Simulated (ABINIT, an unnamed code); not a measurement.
# SiC (Moissanite 3C): response to strain, field and displacements, part 2 of 4

Aim: elastic and dielectric response of SiC (Moissanite 3C).

ABINIT 10.8.3; DFT LDA, scalar-relativistic, plane waves, PseudoDojo norm-conserving pseudopotentials.

So far. Step 3 (Relaxation): The volume changes by -2.2 % in this run and stands -2.2 % from the first cell. The relaxed cell has a = 4.326 Å (conventional setting).

## 6. Linear response at Γ

The derivative of the wavefunctions by k comes first, since the response to a field is built on it; then the field and the displacements that symmetry doesn't supply are solved at q = 0. Strain perturbations add the elastic and piezoelectric tensors.

It reads the wavefunctions written in step 4.

File dfpt_gamma.abi:

```
ndtset 2

# common to the responses
getwfk_filepath "gso_WFK"
kptopt 2
nqpt 1
qpt 0.0 0.0 0.0
asr 0
chneut 0

# d/dk
rfelfd1 2
rfdir1 1 1 1
iscf1 -3
tolwfr1 1.0d-20

# displacements, field, strain
rfphon2 1
rfatpol2 1 2
rfdir2 1 1 1
rfelfd2 3
getddk2 1
rfstrs2 3
tolvrs2 1.0d-10
prtwf2 0

# basis, mesh and filling
ecut 46.0
ecutsm 3.0
ngkpt 8 8 8
nshiftk 4
shiftk 
    0.5 0.5 0.5
    0.5 0.0 0.0
    0.0 0.5 0.0
    0.0 0.0 0.5
istwfk *1
occopt 1
nband 4
nstep 100
diemac 9.0
prtebands 0
prtgsr 0
useylm 1

# cell and atoms
acell 5.780194036 5.780194036 5.780194036
rprim 
    -0.7071067812 0.0 0.7071067812
    0.0 0.7071067812 0.7071067812
    -0.7071067812 0.7071067812 0.0
ntypat 2
znucl 14 6
natom 2
typat 1 2
xred 
    0.0 0.0 0.0
    0.25 0.25 0.25
pp_dirpath "./pseudo"
pseudos "Si.upf, C.upf"
```

Launch:

```console
> OMP_NUM_THREADS=1 mpirun -n 4 abinit dfpt_gamma.abi > dfpt_gamma.log
```

Numbers of over 12 decimals in the logs are rounded to 6 here.

dfpt_gamma.abo, the main output file:

```text
[banners, grids, parts of the stress and lines that vanish by symmetry left out]
- input  file    -> dfpt_gamma.abi
- output file    -> dfpt_gamma.abo
- root for input  files -> dfpt_gammai
[...]
DATASET    1 : space group F-4 3 m (#216); Bravais cF (face-center cubic)
[...]
nfft =       46656          nkpt =        1024
[...]
DATASET    2 : space group F-4 3 m (#216); Bravais cF (face-center cubic)
[...]
nfft =       46656          nkpt =        1024
[...]
== DATASET  1 ==================================================================
[...]
cutoff_energies: {ecut:  46.0, pawecutdg:  -1.0, }
[...]
-  6.00000   4.00000  180309                  znucl, zion, pspdat
[...]
Perturbation : derivative vs k along direction   1
[...]
-ETOT  1  -13.935467427889     -1.394E+01 3.304E-01 0.000E+00
 ETOT  2  -13.980119910552     -4.465E-02 4.212E-03 0.000E+00
 ETOT  3  -13.980427702637     -3.078E-04 3.028E-05 0.000E+00
 ETOT  4  -13.980430494542     -2.792E-06 3.459E-07 0.000E+00
 ETOT  5  -13.980430523331     -2.879E-08 4.224E-09 0.000E+00
[...]
At SCF step   12   max residual=  1.00E-20 < tolwfr=  1.00E-20 =>converged.
[...]
Perturbation : derivative vs k along direction   2
[...]
-ETOT  1  -13.935467427721     -1.394E+01 3.304E-01 0.000E+00
[...]
At SCF step   12   max residual=  1.00E-20 < tolwfr=  1.00E-20 =>converged.
[...]
Perturbation : derivative vs k along direction   3
[...]
-ETOT  1  -13.935467427553     -1.394E+01 3.304E-01 0.000E+00
[...]
At SCF step   12   max residual=  1.00E-20 < tolwfr=  1.00E-20 =>converged.
[...]
1        1       1.9220891953    0.0000000000
     1        2      -0.9610445976   -0.0000000000
     1        3      -0.9610445976   -0.0000000000
     2        1      -0.9610445976   -0.0000000000
     2        2       1.9220891953    0.0000000000
     2        3       0.9610445976    0.0000000000
     3        1      -0.9610445976   -0.0000000000
     3        2       0.9610445976    0.0000000000
     3        3       1.9220891953    0.0000000000
[...]
== DATASET  2 ==================================================================
[...]
cutoff_energies: {ecut:  46.0, pawecutdg:  -1.0, }
[...]
Perturbation : displacement of atom   1   along direction   1
[...]
-ETOT  1   6.888000     -4.533E+01 3.132E-01 3.924E+02
[...]
At SCF step    9       vres2   =  8.08E-13 < tolvrs=  1.00E-10 =>converged.
[...]
Perturbation : displacement of atom   2   along direction   1
[...]
-ETOT  1   8.837733     -5.692E+02 1.609E+00 6.782E+03
[...]
At SCF step    9       vres2   =  6.69E-11 < tolvrs=  1.00E-10 =>converged.
[...]
Perturbation : homogeneous electric field along direction   1
[...]
-ETOT  1  -110.45670661401     -1.105E+02 5.209E+00 1.078E+04
[...]
At SCF step    9       vres2   =  6.71E-11 < tolvrs=  1.00E-10 =>converged.
[...]
-ETOT  1   2.314935     -6.509E+00 3.240E-01 1.573E+03
[...]
At SCF step    9       vres2   =  3.90E-11 < tolvrs=  1.00E-10 =>converged.
[...]
-ETOT  1   2.314991     -6.509E+00 3.240E-01 1.573E+03
[...]
-ETOT  1   2.314857     -6.509E+00 3.240E-01 1.573E+03
[...]
-ETOT  1   1.854916     -5.463E+00 8.439E-02 2.792E+03
[...]
-ETOT  1   1.854917     -5.463E+00 8.439E-02 2.792E+03
[...]
At SCF step    8       vres2   =  6.15E-12 < tolvrs=  1.00E-10 =>converged.
[...]
-ETOT  1   1.854923     -5.463E+00 8.439E-02 2.792E+03
[...]
ETOT  7   1.321088     -2.649E-10 6.020E-12 8.219E-09
 ETOT  8   1.321088     -3.483E-12 8.883E-14 6.053E-12
 At SCF step    8       vres2   =  6.05E-12 < tolvrs=  1.00E-10 =>converged.
[...]
Dielectric tensor, in cartesian coordinates,
[...]
1    4   1    4         6.8699815199        -0.0000000000
   1    4   2    4        -0.0000000000        -0.0000000000
   1    4   3    4        -0.0000000000        -0.0000000000
   2    4   1    4        -0.0000000000        -0.0000000000
   2    4   2    4         6.8699815199        -0.0000000000
   2    4   3    4        -0.0000000000        -0.0000000000
   3    4   1    4        -0.0000000000        -0.0000000000
   3    4   2    4         0.0000000000        -0.0000000000
   3    4   3    4         6.8699815199        -0.0000000000
  Effective charges, in cartesian coordinates,
[...]
1    1   1    4         2.7222857260         0.0000000000
   2    1   1    4        -0.0000000000         0.0000000000
   3    1   1    4         0.0000000000         0.0000000000
   1    2   1    4        -2.7223494976         0.0000000000
   2    2   1    4        -0.0000000000         0.0000000000
[...]
Effective charges, in cartesian coordinates,
[...]
Rigid-atom elastic tensor , in cartesian coordinates,
[...]
Rigid-atom proper piezoelectric tensor, in cartesian coordinates,
[...]
2    4   2    6         0.0158187905         0.0000000000
   2    4   3    6         0.0000000000         0.0000000000
   3    4   1    5         0.0000000000         0.0000000000
   3    4   2    5        -0.0000000000         0.0000000000
   3    4   3    5        -0.0000000000         0.0000000000
   3    4   1    6         0.0000000000         0.0000000000
   3    4   2    6         0.0000000000         0.0000000000
   3    4   3    6         0.0158187905         0.0000000000
  Phonon wavevector (reduced coordinates) :  0.00000  0.00000  0.00000
 Phonon energies in Hartree :
[...]
Phonon frequencies in cm-1    :
-  4.388098E-01  4.388099E-01  4.388102E-01  7.979779E+02  7.979779E+02
-  7.979779E+02
  Phonon at Gamma, with non-analyticity in the
[...]
Phonon energies in Hartree :
[...]
Phonon frequencies in cm-1    :
-  4.388098E-01  4.388099E-01  4.388354E-01  7.979779E+02  7.979779E+02
-  9.739454E+02
  Phonon at Gamma, with non-analyticity in the
[...]
Phonon energies in Hartree :
[...]
Phonon frequencies in cm-1    :
-  4.388098E-01  4.388102E-01  4.388351E-01  7.979779E+02  7.979779E+02
-  9.739454E+02
  Phonon at Gamma, with non-analyticity in the
[...]
Phonon energies in Hartree :
[...]
Phonon frequencies in cm-1    :
-  4.388099E-01  4.388102E-01  4.388350E-01  7.979779E+02  7.979779E+02
-  9.739454E+02
[...]
fcart2     0.0000000000E+00  0.0000000000E+00  0.0000000000E+00
           strten2     0.0000000000E+00  0.0000000000E+00  0.0000000000E+00
================================================================================
```

This step gave:

- miss of the charge sum rule: 6.38e-5 e
- largest acoustic frequency at the zone centre before the sum rule: 0.44 cm⁻¹
- highest optical zone-centre mode (no LO-TO term): 798.0 cm⁻¹
- lowest optical zone-centre mode: 798.0 cm⁻¹
- mean high-frequency dielectric constant: 6.87
- largest Born charge in size (third of the trace): 2.722 e

Born charge (rows field, columns displacement), before the sum rule (e), principal values of the symmetric part by kind of site:

| atom | atoms with these values | low | middle | high | mean |
| --- | --- | --- | --- | --- | --- |
| Si1 | 1 | 2.72 | 2.72 | 2.72 | 2.72 |
| C2 | 1 | -2.72 | -2.72 | -2.72 | -2.72 |

In full for C2:

```
-2.72  0.00  0.00
 0.00 -2.72  0.00
 0.00  0.00 -2.72
```

High-frequency dielectric tensor:

```
6.87 0.00 0.00
0.00 6.87 0.00
0.00 0.00 6.87
```

The acoustic modes at Γ come out as far as 0.4 cm⁻¹ from zero, where they should vanish, a small numerical error; the Born charges miss their sum rule by 6.4e-5 e, which is good.

## 7. Modes with the sum rule

anaddb reads the merged derivatives, imposes the acoustic sum rule and charge neutrality, and adds the LO-TO term along chosen directions. Relaxed-ion constants follow from the clamped ones, the internal strain and the force constants.

File anaddb.abi:

```
ddb_filepath "gamma_DDB"
output_file "anaddb.abo"
outdata_prefix "anaddb"
asr 1
chneut 1
enunit 2
eivec 1
nph1l 1
qph1l 0.0 0.0 0.0 1.0
dieflag 3
nph2l 3
qph2l 
    1.0 0.0 0.0 0.0
    0.0 0.0 1.0 0.0
    1.0 1.0 1.0 0.0
elaflag 3
instrflag 1
piezoflag 3
```

File mrgddb.in:

```
gamma_DDB
merged
2
dfpt_gammao_DS2_DDB
gso_DDB
```

Launch:

```console
> mrgddb < mrgddb.in > mrgddb.log
> OMP_NUM_THREADS=1 anaddb anaddb.abi > anaddb.log
```

anaddb.abo, the main output file:

```text
[banners, grids, parts of the stress and lines that vanish by symmetry left out]
-outvars_anaddb: echo values of input variables ----------------------

 Flags :
[...]
Dielectric Tensor and Effective Charges
[...]
Effective charge tensors after
[...]
Phonon wavevector (reduced coordinates) :  0.00000  0.00000  0.00000
 Phonon energies in Hartree :
[...]
Phonon energies in meV     :
-  0.000000E+00  0.000000E+00  0.000000E+00  9.893661E+01  9.893661E+01
-  9.893661E+01
 Phonon frequencies in cm-1    :
-  0.000000E+00  0.000000E+00  0.000000E+00  7.979776E+02  7.979776E+02
-  7.979776E+02
 Phonon frequencies in Thz     :
-  0.000000E+00  0.000000E+00  0.000000E+00  2.392277E+01  2.392277E+01
-  2.392277E+01
 Phonon energies in Kelvin  :
-  0.000000E+00  0.000000E+00  0.000000E+00  1.148112E+03  1.148112E+03
-  1.148112E+03
[...]
-  1  0.00000000E+00  3.28556488E-07 -3.69884995E-03
-     0.00000000E+00  0.00000000E+00  0.00000000E+00
-  2  0.00000000E+00  3.28556491E-07 -3.69884998E-03
-     0.00000000E+00  0.00000000E+00  0.00000000E+00
[...]
-  1  0.00000000E+00 -3.69884995E-03 -3.28556488E-07
-     0.00000000E+00  0.00000000E+00  0.00000000E+00
-  2  0.00000000E+00 -3.69884998E-03 -3.28556491E-07
-     0.00000000E+00  0.00000000E+00  0.00000000E+00
[...]
-  1  3.69884996E-03  0.00000000E+00  0.00000000E+00
-     0.00000000E+00  0.00000000E+00  0.00000000E+00
-  2  3.69885000E-03  0.00000000E+00  0.00000000E+00
-     0.00000000E+00  0.00000000E+00  0.00000000E+00
[...]
-  1  2.36989861E-07  0.00000000E+00  2.41888500E-03
-     0.00000000E+00  0.00000000E+00  0.00000000E+00
-  2 -5.54156913E-07  0.00000000E+00 -5.65611473E-03
-     0.00000000E+00  0.00000000E+00  0.00000000E+00
[...]
-  1  0.00000000E+00 -2.41888501E-03  0.00000000E+00
-     0.00000000E+00  0.00000000E+00  0.00000000E+00
-  2 -1.87752190E-07  5.65611475E-03  0.00000000E+00
-     0.00000000E+00  0.00000000E+00  0.00000000E+00
[...]
-  1  2.41888499E-03  0.00000000E+00 -2.36990969E-07
-     0.00000000E+00  0.00000000E+00  0.00000000E+00
-  2 -5.65611472E-03 -1.87744545E-07  5.54159504E-07
-     0.00000000E+00  0.00000000E+00  0.00000000E+00
[...]
-     1         -0.000000    -0.000000     0.000000     0.000000
-     2         -0.000000     0.000000     0.000000     0.000000
-     3         -0.000000    -0.000000    -0.000000     0.000000
-     4          0.000350     0.000049     3.573474     3.573474
-     5          0.000119    -3.573474     0.000049     3.573474
-     6          3.573474     0.000119    -0.000350     3.573474
[...]
-   1     Real    0.0000E+00  0.0000E+00  0.0000E+00  0.0000E+00  0.0000E+00  0.0000E+00  0.0000E+00
[...]
-   2     Real    0.0000E+00  0.0000E+00  0.0000E+00  0.0000E+00  0.0000E+00  0.0000E+00  0.0000E+00
[...]
-   3     Real    0.0000E+00  0.0000E+00  0.0000E+00  0.0000E+00  0.0000E+00  0.0000E+00  0.0000E+00
[...]
-   4     Real    4.6387E-12  9.1997E-14  4.8324E-04  6.5325E-13  4.7345E-08  6.6676E-09  4.8324E-04
[...]
-   5     Real    5.3247E-13  4.8324E-04  9.1953E-14 -1.6041E-08  2.2127E-13 -6.6660E-09  4.8324E-04
[...]
-   6     Real    4.8324E-04  5.3243E-13  4.6387E-12  1.6040E-08 -4.7346E-08 -1.5716E-12  4.8324E-04
[...]
Phonon at Gamma, with non-analyticity in the
[...]
Phonon energies in Hartree :
[...]
Phonon energies in meV     :
-  0.000000E+00  0.000000E+00  0.000000E+00  9.893661E+01  9.893661E+01
-  1.207536E+02
 Phonon frequencies in cm-1    :
-  0.000000E+00  0.000000E+00  0.000000E+00  7.979776E+02  7.979776E+02
-  9.739437E+02
 Phonon frequencies in Thz     :
-  0.000000E+00  0.000000E+00  0.000000E+00  2.392277E+01  2.392277E+01
-  2.919810E+01
 Phonon energies in Kelvin  :
-  0.000000E+00  0.000000E+00  0.000000E+00  1.148112E+03  1.148112E+03
-  1.401288E+03
[...]
-  1  0.00000000E+00  3.27568655E-07 -3.69884995E-03
-     0.00000000E+00  0.00000000E+00  0.00000000E+00
-  2  0.00000000E+00  3.27568658E-07 -3.69884998E-03
-     0.00000000E+00  0.00000000E+00  0.00000000E+00
[...]
Phonon at Gamma, with non-analyticity in the
[...]
Phonon energies in Hartree :
[...]
Phonon energies in meV     :
-  0.000000E+00  0.000000E+00  0.000000E+00  9.893661E+01  9.893661E+01
-  1.207536E+02
 Phonon frequencies in cm-1    :
-  0.000000E+00  0.000000E+00  0.000000E+00  7.979776E+02  7.979776E+02
-  9.739437E+02
 Phonon frequencies in Thz     :
-  0.000000E+00  0.000000E+00  0.000000E+00  2.392277E+01  2.392277E+01
-  2.919810E+01
 Phonon energies in Kelvin  :
-  0.000000E+00  0.000000E+00  0.000000E+00  1.148112E+03  1.148112E+03
-  1.401288E+03
[...]
Phonon at Gamma, with non-analyticity in the
[...]
Phonon energies in Hartree :
[...]
Phonon energies in meV     :
-  0.000000E+00  0.000000E+00  0.000000E+00  9.893661E+01  9.893661E+01
-  1.207536E+02
 Phonon frequencies in cm-1    :
-  0.000000E+00  0.000000E+00  0.000000E+00  7.979776E+02  7.979776E+02
-  9.739437E+02
 Phonon frequencies in Thz     :
-  0.000000E+00  0.000000E+00  0.000000E+00  2.392277E+01  2.392277E+01
-  2.919810E+01
 Phonon energies in Kelvin  :
-  0.000000E+00  0.000000E+00  0.000000E+00  1.148112E+03  1.148112E+03
-  1.401288E+03
[...]
-  1  0.00000000E+00 -3.69884992E-03  5.51648904E-07
-     0.00000000E+00  0.00000000E+00  0.00000000E+00
-  2  0.00000000E+00 -3.69884995E-03  5.51652269E-07
-     0.00000000E+00  0.00000000E+00  0.00000000E+00
[...]
-  1  3.69884997E-03  0.00000000E+00  0.00000000E+00
-     0.00000000E+00  0.00000000E+00  0.00000000E+00
-  2  3.69884999E-03  0.00000000E+00  0.00000000E+00
-     0.00000000E+00  0.00000000E+00  0.00000000E+00
[...]
-  1  4.58107459E-04  1.43470873E-03 -1.89281618E-03
-     0.00000000E+00  0.00000000E+00  0.00000000E+00
-  2 -1.07119948E-03 -3.35480073E-03  4.42600021E-03
-     0.00000000E+00  0.00000000E+00  0.00000000E+00
[...]
-  1  1.92114740E-03 -1.35730640E-03 -5.63841004E-04
-     0.00000000E+00  0.00000000E+00  0.00000000E+00
-  2 -4.49224752E-03  3.17380972E-03  1.31843780E-03
-     0.00000000E+00  0.00000000E+00  0.00000000E+00
[...]
Direction                     Dielectric constant
[...]
Elastic Tensor (clamped ion) (unit:10^2GP):
[...]
Elastic Tensor (relaxed ion) (unit:10^2GP):
[...]
Calculation of the tensor related to piezoelectric effetc
[...]
Proper piezoelectric constants (clamped ion) (unit:c/m^2)
[...]
Proper piezoelectric constants (relaxed ion) (unit:c/m^2)
[...]
-0.00000000     -0.04233642      0.00000000
     -0.00000000      0.00000000     -0.04233643
-
```

Read from the output:

```yaml
miss_of_the_charge_sum_rule: 6.40e-5 e
mean_static_dielectric_constant: 10.23
highest_mode_moved_by_the_lo_to_term: 973.9 cm⁻¹
```

No LO-TO term; unit eigenvectors of the mass-weighted matrix, from anaddb's displacements. Modes at Γ, with each element's share of the kinetic energy:

| mode | frequency (cm⁻¹) | symmetry | Si % | C % |
| --- | --- | --- | --- | --- |
| 1 | 0.0 | acoustic | 70 | 30 |
| 2 | 0.0 | acoustic | 70 | 30 |
| 3 | 0.0 | acoustic | 70 | 30 |
| 4 | 798.0 | T2 | 30 | 70 |
| 5 | 798.0 | T2 | 30 | 70 |
| 6 | 798.0 | T2 | 30 | 70 |

Displacements in mode 4 (798.0 cm⁻¹), the largest set to 1:
```
Si1  0.00  0.00  0.43
C2   0.00  0.00 -1.00
```

Trace of the oscillator strength, degenerate modes summed. Lines of the infrared spectrum (strongest = 100):

| position (cm⁻¹) | lines merged | IR intensity, relative |
| --- | --- | --- |
| 798 | 3 | 100 |

Static dielectric tensor (ions relaxed, fixed cell):

```
10.23  0.00  0.00
 0.00 10.23  0.00
 0.00  0.00 10.23
```

C, clamped ions (GPa):

```
403.4 140.7 140.7   0.0   0.0   0.0
140.7 403.4 140.7   0.0   0.0   0.0
140.7 140.7 403.4   0.0   0.0   0.0
  0.0   0.0   0.0 284.6   0.0   0.0
  0.0   0.0   0.0   0.0 284.6   0.0
  0.0   0.0   0.0   0.0   0.0 284.6
```

C, relaxed ions (GPa):

```
403.4 140.7 140.7   0.0   0.0   0.0
140.7 403.4 140.7   0.0   0.0   0.0
140.7 140.7 403.4   0.0   0.0   0.0
  0.0   0.0   0.0 254.5   0.0   0.0
  0.0   0.0   0.0   0.0 254.5   0.0
  0.0   0.0   0.0   0.0   0.0 254.5
```

Piezoelectric e, clamped ions (C/m²). Tensor:

```csv
field along,xx,yy,zz,yz,xz,xy
x,0,0,0,0.9051,0,0
y,0,0,0,0,0.9051,0
z,0,0,0,0,0,0.9051
```

Piezoelectric e, relaxed ions (C/m²). Tensor:

| field along | xx | yy | zz | yz | xz | xy |
| --- | --- | --- | --- | --- | --- | --- |
| x | 0 | 0 | 0 | -0.0423 | 0 | 0 |
| y | 0 | 0 | 0 | 0 | -0.0423 | 0 |
| z | 0 | 0 | 0 | 0 | 0 | -0.0423 |

The rule moves no optical mode by more than 0.1 cm⁻¹.

(Continued in part 3 of 4.)

[Host names and launcher messages were left out of these logs when they were recorded.]

[Logs are printed without paths, hosts, clocks, repeated set-up lines and the standing remarks that a program may print on its own settings, such as how far it seeks lower states.]

[Hosts, paths, dates, database ids (printed as entryN), source tags and the programs' standing remarks are cut or masked in the printed files.]
